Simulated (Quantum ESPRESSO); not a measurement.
# Li2O (Fm-3m): phonons by linear response, part 2 of 3

How does Li2O (Fm-3m) vibrate, and is this structure a minimum?

Quantum ESPRESSO 7.5; DFT LDA, scalar-relativistic, plane waves, PseudoDojo norm-conserving pseudopotentials.

So far. Step 2 (A probe with smearing): A gap of 4.8 eV opens on this mesh, so the crystal is taken as an insulator; the start stands at -6.4 GPa. Step 4 (Self-consistent run for the response): The cell stands at -0.032 GPa, close enough for phonons. The relaxed cell has a = 4.491 Å (conventional setting).

### Step 5. Linear response on the mesh

Linear response treats each wavevector in the unit cell, with no supercell; the 4×4×4 mesh fixes the range of the force constants to be had.

The input, ph.in:

```
phonons
&inputph
   prefix = 'x'
   outdir = './tmp'
   fildyn = 'x.dyn'
   tr2_ph = 1.0d-18
   epsil = .true.
   ldisp = .true.
   nq1 = 4
   nq2 = 4
   nq3 = 4
/
```

Command:

```sh
OMP_NUM_THREADS=1 mpirun -n 4 ph.x -nk 4 -in ph.in > ph.out
```

Numbers of over 12 decimals in the logs are rounded to 6 here.

What it wrote:

```text
[banners, grids, parts of the stress and lines that vanish by symmetry left out]
[banner, memory and clock lines left out]
Program PHONON v.7.5

[...]
Exchange-correlation= PW
                           (   1   4   0   0   0   0   0)
[...]
(   8 q-points):
[...]
kinetic-energy cut-off    =      84.0000  Ry
     charge density cut-off    =     336.0000  Ry
     convergence threshold     =      1.0E-18
[...]
Exchange-correlation= PW
                           (   1   4   0   0   0   0   0)
[...]
q = (   0.0000000   0.0000000   0.0000000 )
     49 Sym.Ops. (with q -> -q+G )
     G cutoff =  613.0302  (  16049 G-vectors)     FFT grid: ( 36, 36, 36)
     number of k points=    29
[...]
Mode symmetry, O_h (m-3m)  point group:
[...]
Dielectric constant
[...]
End of electric fields calculation
          Dielectric constant in cartesian axis
          (       2.896850575       0.000000000       0.000000000 )
          (       0.000000000       2.896850575      -0.000000000 )
          (      -0.000000000      -0.000000000       2.896850575 )
          Effective charges (d Force / dE) in cartesian axis without acoustic sum rule applied (asr)
           atom    1  Li    Mean Z*:        0.88901
      Ex  (        0.88901       -0.00000       -0.00000 )
      Ey  (       -0.00000        0.88901        0.00000 )
      Ez  (       -0.00000        0.00000        0.88901 )
           atom    2  Li    Mean Z*:        0.88901
      Ex  (        0.88901        0.00000        0.00000 )
      Ey  (        0.00000        0.88901        0.00000 )
      Ez  (        0.00000       -0.00000        0.88901 )
           atom    3  O     Mean Z*:       -1.77766
      Ex  (       -1.77766       -0.00000        0.00000 )
      Ey  (        0.00000       -1.77766       -0.00000 )
      Ez  (        0.00000       -0.00000       -1.77766 )
          Effective charges Sum: Mean:        0.00035
[...]
Effective charges (d Force / dE) in cartesian axis with asr applied:
           atom    1  Li    Mean Z*:        0.88889
[...]
atom    2  Li    Mean Z*:        0.88889
[...]
atom    3  O     Mean Z*:       -1.77778
[...]
Representation #   1 modes #   1   2   3
[...]
End of self-consistent calculation
     Convergence has been achieved
     Representation #   2 modes #   4   5   6
[...]
End of self-consistent calculation
     Convergence has been achieved
     Representation #   3 modes #   7   8   9
[...]
End of self-consistent calculation
     Convergence has been achieved
[...]
Dielectric constant in cartesian axis
          (       2.896850575       0.000000000       0.000000000 )
          (       0.000000000       2.896850575      -0.000000000 )
          (      -0.000000000      -0.000000000       2.896850575 )
          Effective charges (d Force / dE) in cartesian axis without acoustic sum rule applied (asr)
           atom    1  Li    Mean Z*:        0.88901
      Ex  (        0.88901       -0.00000       -0.00000 )
      Ey  (       -0.00000        0.88901        0.00000 )
      Ez  (       -0.00000        0.00000        0.88901 )
           atom    2  Li    Mean Z*:        0.88901
      Ex  (        0.88901        0.00000        0.00000 )
      Ey  (        0.00000        0.88901        0.00000 )
      Ez  (        0.00000       -0.00000        0.88901 )
           atom    3  O     Mean Z*:       -1.77766
      Ex  (       -1.77766       -0.00000        0.00000 )
      Ey  (        0.00000       -1.77766       -0.00000 )
      Ez  (        0.00000       -0.00000       -1.77766 )
          Effective charges Sum: Mean:        0.00035
[...]
Effective charges (d Force / dE) in cartesian axis with asr applied:
           atom    1  Li    Mean Z*:        0.88889
[...]
atom    2  Li    Mean Z*:        0.88889
[...]
atom    3  O     Mean Z*:       -1.77778
[...]
Effective charges (d P / du) in cartesian axis
[...]
q = (    0.000000000   0.000000000   0.000000000 )
[...]
freq (    1) =       0.012366 [THz] =       0.412486 [cm-1]
     freq (    2) =       0.012366 [THz] =       0.412486 [cm-1]
     freq (    3) =       0.012366 [THz] =       0.412486 [cm-1]
     freq (    4) =      14.421218 [THz] =     481.040052 [cm-1]
     freq (    5) =      14.421218 [THz] =     481.040052 [cm-1]
     freq (    6) =      14.421218 [THz] =     481.040052 [cm-1]
     freq (    7) =      16.872694 [THz] =     562.812497 [cm-1]
     freq (    8) =      16.872694 [THz] =     562.812497 [cm-1]
     freq (    9) =      16.872694 [THz] =     562.812497 [cm-1]
[...]
Mode symmetry, O_h (m-3m)  point group:
     freq (   1-   3) =          0.4  [cm-1]   --> T_1u G_15  G_4- I
     freq (   4-   6) =        481.0  [cm-1]   --> T_1u G_15  G_4- I
     freq (   7-   9) =        562.8  [cm-1]   --> T_2g G_25' G_5+ R
[...]
Mode symmetry, C_3v (3m)   point group:
[...]
Representation #   1 mode #   1
[...]
End of self-consistent calculation
     Convergence has been achieved
     Representation #   2 mode #   2
[...]
Convergence has been achieved
     Representation #   3 mode #   3
[...]
Convergence has been achieved
     Representation #   4 modes #   4   5
[...]
Convergence has been achieved
     Representation #   5 modes #   6   7
[...]
Convergence has been achieved
     Representation #   6 modes #   8   9
[...]
Convergence has been achieved
[...]
q = (   -0.250000000   0.250000000  -0.250000000 )
[...]
freq (    1) =       5.789701 [THz] =     193.123638 [cm-1]
     freq (    2) =       5.789701 [THz] =     193.123638 [cm-1]
     freq (    3) =       8.418525 [THz] =     280.811772 [cm-1]
     freq (    4) =      14.427444 [THz] =     481.247727 [cm-1]
     freq (    5) =      14.427444 [THz] =     481.247727 [cm-1]
[...]
Mode symmetry, C_3v (3m)   point group:
     freq (   1-   2) =        193.1  [cm-1]   --> E    L_3
     freq (   3-   3) =        280.8  [cm-1]   --> A_1  L_1
     freq (   4-   5) =        481.2  [cm-1]   --> E    L_3
     freq (   6-   7) =        541.3  [cm-1]   --> E    L_3
     freq (   8-   8) =        560.8  [cm-1]   --> A_1  L_1
     freq (   9-   9) =        698.0  [cm-1]   --> A_1  L_1
[...]
Mode symmetry, D_3d (-3m)  point group:
[...]
Representation #   1 mode #   1
[...]
Convergence has been achieved
     Representation #   2 modes #   2   3
[...]
Convergence has been achieved
[...]
Convergence has been achieved
[...]
Convergence has been achieved
[...]
Convergence has been achieved
[...]
q = (    0.500000000  -0.500000000   0.500000000 )
[...]
Mode symmetry, D_3d (-3m)  point group:
     freq (   1-   2) =        289.2  [cm-1]   --> E_u  L_3'
     freq (   3-   3) =        438.2  [cm-1]   --> A_2u L_2'
     freq (   4-   5) =        482.8  [cm-1]   --> E_g  L_3
     freq (   6-   7) =        508.6  [cm-1]   --> E_u  L_3'
     freq (   8-   8) =        589.3  [cm-1]   --> A_2u L_2'
     freq (   9-   9) =        595.1  [cm-1]   --> A_1g L_1
[...]
Mode symmetry, C_4v (4mm)  point group:
[...]
q = (    0.000000000   0.500000000   0.000000000 )
[...]
Mode symmetry, C_4v (4mm)  point group:
     freq (   1-   2) =        193.2  [cm-1]   --> E    G_5 D_5
     freq (   3-   3) =        344.8  [cm-1]   --> A_1  G_1 D_1
     freq (   4-   4) =        440.5  [cm-1]   --> B_2  G_4 D_2'
     freq (   5-   6) =        448.4  [cm-1]   --> E    G_5 D_5
     freq (   7-   8) =        592.2  [cm-1]   --> E    G_5 D_5
     freq (   9-   9) =        746.9  [cm-1]   --> A_1  G_1 D_1
[...]
Mode symmetry, C_s (m)     point group:
[...]
q = (    0.750000000  -0.250000000   0.750000000 )
[...]
Mode symmetry, C_s (m)     point group:
     freq (   1-   1) =        302.2  [cm-1]   --> A''
     freq (   2-   2) =        332.1  [cm-1]   --> A'
     freq (   3-   3) =        347.4  [cm-1]   --> A'
     freq (   4-   4) =        412.9  [cm-1]   --> A''
     freq (   5-   5) =        417.8  [cm-1]   --> A'
     freq (   6-   6) =        476.1  [cm-1]   --> A'
     freq (   7-   7) =        583.7  [cm-1]   --> A''
     freq (   8-   8) =        605.5  [cm-1]   --> A'
     freq (   9-   9) =        702.2  [cm-1]   --> A'
[...]
Mode symmetry, C_2v (mm2)  point group:
[...]
q = (    0.500000000   0.000000000   0.500000000 )
[...]
Mode symmetry, C_2v (mm2)  point group:
     freq (   1-   1) =        252.3  [cm-1]   --> B_2  D_4  S_4
     freq (   2-   2) =        301.8  [cm-1]   --> B_1  D_3  S_3
     freq (   3-   3) =        401.0  [cm-1]   --> A_1  D_1  S_1
     freq (   4-   4) =        443.0  [cm-1]   --> B_2  D_4  S_4
     freq (   5-   5) =        450.1  [cm-1]   --> A_2  D_2  S_2
     freq (   6-   6) =        481.9  [cm-1]   --> B_2  D_4  S_4
     freq (   7-   7) =        531.4  [cm-1]   --> B_1  D_3  S_3
     freq (   8-   8) =        621.3  [cm-1]   --> A_1  D_1  S_1
     freq (   9-   9) =        671.2  [cm-1]   --> A_1  D_1  S_1
[...]
Mode symmetry, D_4h(4/mmm) point group:
[...]
Convergence has been achieved
[...]
q = (    0.000000000  -1.000000000   0.000000000 )
[...]
freq (    8) =      18.581008 [THz] =     619.795714 [cm-1]
     freq (    9) =      22.687665 [THz] =     756.779034 [cm-1]
[...]
Mode symmetry, D_4h(4/mmm) point group:
     freq (   1-   1) =        263.9  [cm-1]   --> B_1u X_2' M_2'
     freq (   2-   3) =        307.6  [cm-1]   --> E_g  X_5  M_5
     freq (   4-   5) =        386.3  [cm-1]   --> E_u  X_5' M_5'
     freq (   6-   6) =        488.7  [cm-1]   --> A_2u X_4' M_4'
     freq (   7-   8) =        619.8  [cm-1]   --> E_u  X_5' M_5'
     freq (   9-   9) =        756.8  [cm-1]   --> A_1g X_1  M_1
[...]
Mode symmetry, D_2d (-42m) point group:
[...]
Convergence has been achieved
[...]
Convergence has been achieved
[...]
Convergence has been achieved
     Representation #   4 mode #   4
[...]
Convergence has been achieved
     Representation #   5 mode #   5
[...]
Convergence has been achieved
     Representation #   6 modes #   6   7
[...]
End of self-consistent calculation
     Convergence has been achieved
     Representation #   7 modes #   8   9
[...]
End of self-consistent calculation
     Convergence has been achieved
[...]
q = (   -0.500000000  -1.000000000   0.000000000 )
[...]
freq (    1) =       8.449726 [THz] =     281.852514 [cm-1]
     freq (    2) =       8.728510 [THz] =     291.151765 [cm-1]
     freq (    3) =      11.860119 [THz] =     395.611000 [cm-1]
     freq (    4) =      13.282382 [THz] =     443.052565 [cm-1]
[...]
freq (    8) =      20.137627 [THz] =     671.718918 [cm-1]
     freq (    9) =      20.654550 [THz] =     688.961612 [cm-1]
[...]
Mode symmetry, D_2d (-42m) point group:
     freq (   1-   1) =        281.9  [cm-1]   --> B_1  X_2  W_1'
     freq (   2-   2) =        291.2  [cm-1]   --> A_2  X_4  W_2'
     freq (   3-   3) =        395.6  [cm-1]   --> B_2  X_3  W_2
     freq (   4-   5) =        443.1  [cm-1]   --> E    X_5  W_3
     freq (   6-   7) =        490.7  [cm-1]   --> E    X_5  W_3
     freq (   8-   8) =        671.7  [cm-1]   --> B_2  X_3  W_2
     freq (   9-   9) =        689.0  [cm-1]   --> A_1  X_1  W_1
```

The job ended after 22 min (4 MPI ranks of Arm Neoverse V1, shared host).

Numbers from this step:

| Property | Result |
| --- | --- |
| miss of the charge sum rule | 3.60e-4 e |
| largest acoustic frequency at the zone centre before the sum rule | 0.41 cm⁻¹ |
| highest optical zone-centre mode (no LO-TO term) | 562.8 cm⁻¹ |
| lowest optical zone-centre mode | 481.0 cm⁻¹ |
| mean high-frequency dielectric constant | 2.897 |
| largest Born charge in size (third of the trace) | 1.778 e |
| lowest mode on the q mesh (acoustic ones at the zone centre apart) | 193.1 cm⁻¹ |

Frequencies (cm⁻¹) at each irreducible wavevector; negative means imaginary. Frequencies by wavevector:

| q (fractions) | star | mode 1 | mode 2 | mode 3 | mode 4 | mode 5 | mode 6 | mode 7 | mode 8 | mode 9 |
| --- | --- | --- | --- | --- | --- | --- | --- | --- | --- | --- |
| 0 0 0 | 1 | 0.41 | 0.41 | 0.41 | 481 | 481 | 481 | 562.8 | 562.8 | 562.8 |
| 0 0 0.25 | 8 | 193.1 | 193.1 | 280.8 | 481.2 | 481.2 | 541.4 | 541.4 | 560.8 | 698 |
| 0 0 -0.5 | 4 | 289.2 | 289.2 | 438.2 | 482.8 | 482.8 | 508.6 | 508.6 | 589.3 | 595.1 |
| 0 0.25 0.25 | 6 | 193.2 | 193.2 | 344.8 | 440.5 | 448.4 | 448.4 | 592.2 | 592.2 | 746.9 |
| 0 0.25 -0.5 | 24 | 302.2 | 332.1 | 347.4 | 412.9 | 417.8 | 476.1 | 583.7 | 605.5 | 702.2 |
| 0 0.25 -0.25 | 12 | 252.3 | 301.8 | 401 | 442.9 | 450.1 | 481.9 | 531.4 | 621.3 | 671.2 |
| 0 -0.5 -0.5 | 3 | 263.9 | 307.6 | 307.6 | 386.3 | 386.3 | 488.7 | 619.8 | 619.8 | 756.8 |
| 0.25 -0.5 -0.25 | 6 | 281.9 | 291.1 | 395.6 | 443.1 | 443.1 | 490.7 | 490.7 | 671.7 | 689 |

Born charge (rows field, columns displacement), before the sum rule (e), principal values of the symmetric part by kind of site:

| atom | atoms with these values | low | middle | high | mean |
| --- | --- | --- | --- | --- | --- |
| Li1 | 2 | 0.89 | 0.89 | 0.89 | 0.89 |
| O3 | 1 | -1.78 | -1.78 | -1.78 | -1.78 |

In full for Li1:

```
0.89 0.00 0.00
0.00 0.89 0.00
0.00 0.00 0.89
```

High-frequency dielectric tensor:

```
2.90 0.00 0.00
0.00 2.90 0.00
0.00 0.00 2.90
```

The acoustic modes at Γ come out as far as 0.4 cm⁻¹ from zero, where they should vanish, a small numerical error; the Born charges miss their sum rule by 3.6e-4 e, which is good.

### Step 6. Fourier transform to real space

The dynamical matrices of the mesh are Fourier-transformed to force constants in real space, after the long-range dipole part is taken out.

The input, q2r.in:

```
&input
   fildyn = 'x.dyn'
   zasr = 'simple'
   flfrc = 'x.fc'
/
```

Command:

```sh
q2r.x < q2r.in > q2r.out
```

What it wrote:

```text
[banners, grids, parts of the stress and lines that vanish by symmetry left out]
[banner, memory and clock lines left out]
Program Q2R v.7.5

  reading grid info from file x.dyn0

  reading force constants from file x.dyn1
 macroscopic fields = T
   2.89685   0.00000  -0.00000
   0.00000   2.89685  -0.00000
[...]
na=            1
[...]
na=            2
[...]
na=            3
[...]
0.00000  -1.77766  -0.00000
   0.00000  -0.00000  -1.77766
  alpha Ewald:    1.824495
  nqs=            1
 q=   0.00000000  0.00000000  0.00000000
  reading force constants from file x.dyn2
  alpha Ewald:    1.824495
  nqs=            8
 q=  -0.25000000  0.25000000 -0.25000000
[...]
reading force constants from file x.dyn7
  alpha Ewald:    1.824495
  nqs=            3
[...]
reading force constants from file x.dyn8
  alpha Ewald:    1.824495
  nqs=            6
[...]
q=  -1.00000000 -0.50000000  0.00000000
 q=   0.00000000 -0.50000000 -1.00000000

      q-space grid ok, #points =   64

      fft-check success (sum of imaginary terms < 10^-12)
```

Wall time 0.49 s (1 thread).

### Step 7. Interpolated phonon bands

From the force constants any wavevector is cheap; points of the mesh come back as solved, but for the sum rule and, in polar crystals, the LO-TO term at Γ; the rest is interpolation.

The input, matdyn.in:

```
&input
   asr = 'simple'
   flfrc = 'x.fc'
   flfrq = 'x.freq'
   flvec = 'x.modes'
   q_in_band_form = .true.
   q_in_cryst_coord = .true.
/
8
  0.0000000   0.0000000   0.0000000  12  ! GAMMA
 -0.0000000   0.5000000   0.5000000  12  ! X
 -0.0000000   0.6250000   0.3750000   1  ! U
 -0.3750000   0.3750000   0.0000000  12  ! K
  0.0000000   0.0000000   0.0000000  12  ! GAMMA
 -0.0000000   0.5000000   0.0000000  12  ! L
 -0.2500000   0.5000000   0.2500000  12  ! W
 -0.0000000   0.5000000   0.5000000   1  ! X
```

Command:

```sh
matdyn.x -in matdyn.in > matdyn.out
```

What it wrote:

```text
[banner, memory and clock lines left out]
Program MATDYN v.7.5

 mass for atomic type   1 not given; uses mass from file x.fc
 mass for atomic type   2 not given; uses mass from file x.fc
```

It took 0.5 s on 1 thread.

Read from the output:

- lowest frequency on the path: 0 cm⁻¹

Matdyn.x, sum rule simple. Phonon branches along the path, in cm⁻¹:

| point | branch 1 | branch 2 | branch 3 | branch 4 | branch 5 | branch 6 | branch 7 | branch 8 | branch 9 |
| --- | --- | --- | --- | --- | --- | --- | --- | --- | --- |
| Γ | 0 | 0 | 0 | 481 | 481 | 563 | 563 | 563 | 742 |
| halfway | 193 | 193 | 345 | 440 | 448 | 448 | 592 | 592 | 747 |
| X | 264 | 308 | 308 | 386 | 386 | 489 | 620 | 620 | 757 |
| halfway | 267 | 321 | 326 | 381 | 402 | 483 | 612 | 618 | 744 |
| U | 274 | 355 | 366 | 373 | 431 | 467 | 592 | 616 | 714 |
| jump to K | 274 | 355 | 366 | 373 | 431 | 467 | 592 | 616 | 714 |
| halfway | 206 | 246 | 331 | 448 | 495 | 508 | 522 | 600 | 694 |
| Γ | 0 | 0 | 0 | 481 | 481 | 563 | 563 | 563 | 742 |
| halfway | 193 | 193 | 281 | 481 | 481 | 541 | 541 | 561 | 698 |
| L | 289 | 289 | 438 | 483 | 483 | 509 | 509 | 589 | 595 |
| halfway | 316 | 327 | 369 | 411 | 464 | 499 | 521 | 633 | 661 |
| W | 282 | 291 | 396 | 443 | 443 | 491 | 491 | 672 | 689 |
| halfway | 270 | 302 | 371 | 391 | 404 | 476 | 585 | 635 | 733 |
| X | 264 | 308 | 308 | 386 | 386 | 489 | 620 | 620 | 757 |

The phonon branches as a text plot (rows in cm⁻¹):

```
    741 |****************          *******                   ****
    710 |                ***    ***       ***               *
    678 |                   ****             **        *****
    646 |                                      *     ****   **
    615 |       *****************               * ****        ***
    583 |   ****         ***     ***            ****         **
    552 |***                **   ***************            *
    520 |   **                *****          ***********   *
    489 |***  *     *****     ********************** ******   ***
    457 |   ****  **     ***********               ***********
    426 |      ****     ******                  ********** **
    394 |       *  *****  *** *                *     *   ********
    363 |        *      ****   *              *       ***     *
    331 |      *  *    **   **  *            *       **        *
    300 |     *    ****       *  *               ***** **********
    268 |         * ********** *            *  **         *******
    236 |    *   *            *** *        *  *
    205 |      **               **        * **
    173 |   * *                  ***       *
    142 |  * *                    **     **
    110 |   *                      **   **
     79 | **                        *   *
     47 | *                          **
     16 |*                             *
         Γ           X  U|K            Γ         L        W     X
```

All branches are real along the path.

### Step 8. Sums over the zone

Sums over the zone need many more wavevectors than were solved, so the interpolation is sampled on a dense mesh.

The input, matdyn.in:

```
&input
   asr = 'simple'
   flfrc = 'x.fc'
   dos = .true.
   fldos = 'x.dos'
   nk1 = 17
   nk2 = 17
   nk3 = 17
   deltaE = 1.0
/
```

Command:

```sh
matdyn.x -in matdyn.in > matdyn.out
```

What it wrote:

```text
[banner, memory and clock lines left out]
Program MATDYN v.7.5

 mass for atomic type   1 not given; uses mass from file x.fc
 mass for atomic type   2 not given; uses mass from file x.fc
```

The job ended after 20 s (1 thread).

Read from the output:

* share of modes beyond 3i cm⁻¹ on the dense interpolated mesh: 0
* zero-point energy per atom: 85.18 meV
* heat capacity at 300 K: 16.85 J/(mol atoms K)
* vibrational entropy at 300 K: 11.42 J/(mol atoms K)

The phonon density of states has structure finer than the step of the table below, so its rows give means over 25 cm⁻¹, whole bins alone (the curve runs from 0 to 755 cm⁻¹). Peaks (cm⁻¹: height): total 285.0: 0.0284, 325.0: 0.0225, 370.0: 0.0186, 415.0: 0.0335, 470.0: 0.0385, 530.0: 0.0187, 620.0: 0.0220; Li 285.0: 0.0205, 300.0: 0.0168, 325.0: 0.0131, 485.0: 0.0167, 505.0: 0.0155, 530.0: 0.0170, 620.0: 0.0212; O 325.0: 0.00944, 415.0: 0.0209, 450.0: 0.0180, 470.0: 0.0222.

Tetrahedra. Phonon density of states against wavenumber; means over each step; values in 1/cm⁻¹/cell:

| wavenumber (cm⁻¹) | total | Li | O |
| --- | --- | --- | --- |
| 25 | 2.2e-5 | 1.0e-5 | 1.0e-5 |
| 50 | 1.4e-4 | 6.5e-5 | 7.7e-5 |
| 75 | 4.3e-4 | 2.0e-4 | 2.3e-4 |
| 100 | 8.2e-4 | 3.8e-4 | 4.4e-4 |
| 125 | 0.00134 | 6.2e-4 | 7.2e-4 |
| 150 | 0.00203 | 9.5e-4 | 0.00108 |
| 175 | 0.00297 | 0.00141 | 0.00157 |
| 200 | 0.00421 | 0.00202 | 0.00219 |
| 225 | 0.00595 | 0.00292 | 0.00303 |
| 250 | 0.00869 | 0.00446 | 0.00423 |
| 275 | 0.0201 | 0.0136 | 0.00647 |
| 300 | 0.0236 | 0.0149 | 0.00871 |
| 325 | 0.0174 | 0.0102 | 0.00727 |
| 350 | 0.00929 | 0.00516 | 0.00413 |
| 375 | 0.0166 | 0.00802 | 0.00857 |
| 400 | 0.0171 | 0.00704 | 0.0100 |
| 425 | 0.0285 | 0.0115 | 0.0170 |
| 450 | 0.0300 | 0.0145 | 0.0155 |
| 475 | 0.0309 | 0.0158 | 0.0152 |
| 500 | 0.0172 | 0.0133 | 0.00388 |
| 525 | 0.0145 | 0.0132 | 0.00129 |
| 550 | 0.0139 | 0.0134 | 4.7e-4 |
| 575 | 0.0163 | 0.0160 | 2.9e-4 |
| 600 | 0.0171 | 0.0165 | 5.7e-4 |
| 625 | 0.0171 | 0.0164 | 6.7e-4 |
| 650 | 0.00870 | 0.00806 | 6.4e-4 |
| 675 | 0.0108 | 0.00936 | 0.00147 |
| 700 | 0.0113 | 0.00942 | 0.00183 |
| 725 | 0.00957 | 0.00755 | 0.00202 |

Harmonic thermodynamic functions per atom, summed over the density of states scaled to three modes an atom; melting is ignored. Thermodynamic functions:

| T (K) | F_vib (meV/atom) | S (J/mol-atom/K) | C_V (J/mol-atom/K) |
| --- | --- | --- | --- |
| 0 | 85.18 | 0 | 0 |
| 50 | 85.17 | 0.087 | 0.316 |
| 100 | 84.95 | 0.963 | 2.99 |
| 200 | 81.75 | 5.661 | 11.38 |
| 300 | 72.89 | 11.42 | 16.85 |
| 400 | 58.25 | 16.71 | 19.79 |
| 500 | 38.48 | 21.32 | 21.43 |
| 600 | 14.26 | 25.32 | 22.42 |
| 700 | -13.84 | 28.83 | 23.05 |
| 800 | -45.36 | 31.94 | 23.47 |
| 900 | -79.93 | 34.72 | 23.77 |
| 1000 | -117.2 | 37.23 | 23.98 |

At 300 K the heat capacity has reached 68 % of the Dulong-Petit value.

(Part 2 of 3 ends here.)

[Host names and launcher messages were left out of these logs when they were recorded.]

[Logs are printed without paths, hosts, clocks, repeated set-up lines and the standing remarks that a program may print on its own settings, such as how far it seeks lower states.]

[Hosts, paths, dates, database ids (printed as entryN), source tags and the programs' standing remarks are cut or masked in the printed files.]
